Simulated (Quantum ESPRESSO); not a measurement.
Records of electronic-structure calculations.

## GaN (F-43m): third-order response

It takes space group F-43m (No. 216, cubic). The conventional cell has a = 4.453 Å, b = 4.453 Å, c = 4.453 Å, α = 90.00°, β = 90.00°, γ = 90.00°. Nearest to Ga lie 4 N at 1.93 Å. Nearest to N lie 4 Ga at 1.93 Å. Farther neighbours and most contacts between anions are not listed.

```
CELL_PARAMETERS angstrom
-2.22647 0.00000 2.22647
0.00000 2.22647 2.22647
-2.22647 2.22647 0.00000
ATOMIC_POSITIONS crystal
Ga 0.00000 0.00000 0.00000
N 0.75000 0.75000 0.75000
```

```yaml
method: DFT LDA, scalar-relativistic, plane waves, PseudoDojo norm-conserving pseudopotentials
program: Quantum ESPRESSO 8.0 development, patched
settings_of_one_run: cutoff 84 Ry, 12×12×12 k-mesh, fixed occupations, response threshold 1.00e-18, field response on, Raman on, q point (0, 0, 0)
notes: These are harmonic frequencies at zero temperature: anharmonic shifts and linewidths and thermal expansion are left out. The structure comes from a database and need not be the phase that is stable at ambient conditions.
space_group_after_relaxation: F-43m
volume_per_atom: 11.0 Å³
gap_on_the_k_mesh: 2.01 eV
highest_optical_zone_centre_mode_no_lo_to_term: 553.9 cm⁻¹
highest_mode_moved_by_the_lo_to_term: 733.8 cm⁻¹
mean_high_frequency_dielectric_constant: 5.78
largest_born_charge_in_size_third_of_the_trace: 2.65 e
mean_static_dielectric_constant: 10.1
imaginary_optical_modes_at_the_zone_centre_no_q_mesh_in_this_session: none
```

The largest Raman activity of GaN (F-43m) lies at 554 cm⁻¹ and the strongest infrared line at 554 cm⁻¹ (transverse modes). At the LDA level the optical modes of GaN (F-43m) at the zone centre (no LO-TO term) lie at 554 cm⁻¹.

Measured cost of this study's runs, whether or not they are used above (LDA, GaN, 2 atoms), on shared hosts:

| program | run | k-mesh | cutoff | hardware | runs | wall time |
| --- | --- | --- | --- | --- | --- | --- |
| Quantum ESPRESSO's pw.x | SCF | 8×8×8 | 84 Ry | 4 MPI ranks of Intel Xeon at 2.70GHz | 1 | 3.9 s |
| Quantum ESPRESSO's pw.x | cell relaxation | 10×10×10 | 101 Ry | 4 MPI ranks of Intel Xeon at 2.70GHz | 1 | 34 s |
| Quantum ESPRESSO's pw.x | SCF | 12×12×12 | 84 Ry | 4 MPI ranks of Intel Xeon at 2.70GHz | 1 | 9.6 s |
| Quantum ESPRESSO's ph.x | phonons by linear response | 12×12×12 | 84 Ry | 4 MPI ranks of Intel Xeon at 2.70GHz | 1 | 9.5 min |
| Quantum ESPRESSO's dynmat.x | zone-centre modes, IR and Raman | 12×12×12 | 84 Ry | 1 thread of Intel Xeon at 2.70GHz | 3 | 0.67 to 0.7 s each |
| Quantum ESPRESSO's dynmat.x | zone-centre modes, IR and Raman (altered settings) | 12×12×12 | 84 Ry | 1 thread of Intel Xeon at 2.70GHz | 1 | 0.67 s |

Each time is that of one step. Some steps read the files of earlier runs, which need not all be listed here.

[Host names and launcher messages were left out of these logs when they were recorded.]

[Logs are printed without paths, hosts, clocks, repeated set-up lines and the standing remarks that a program may print on its own settings, such as how far it seeks lower states.]

[Hosts, paths, dates, database ids (printed as entryN), source tags and the programs' standing remarks are cut or masked in the printed files.]
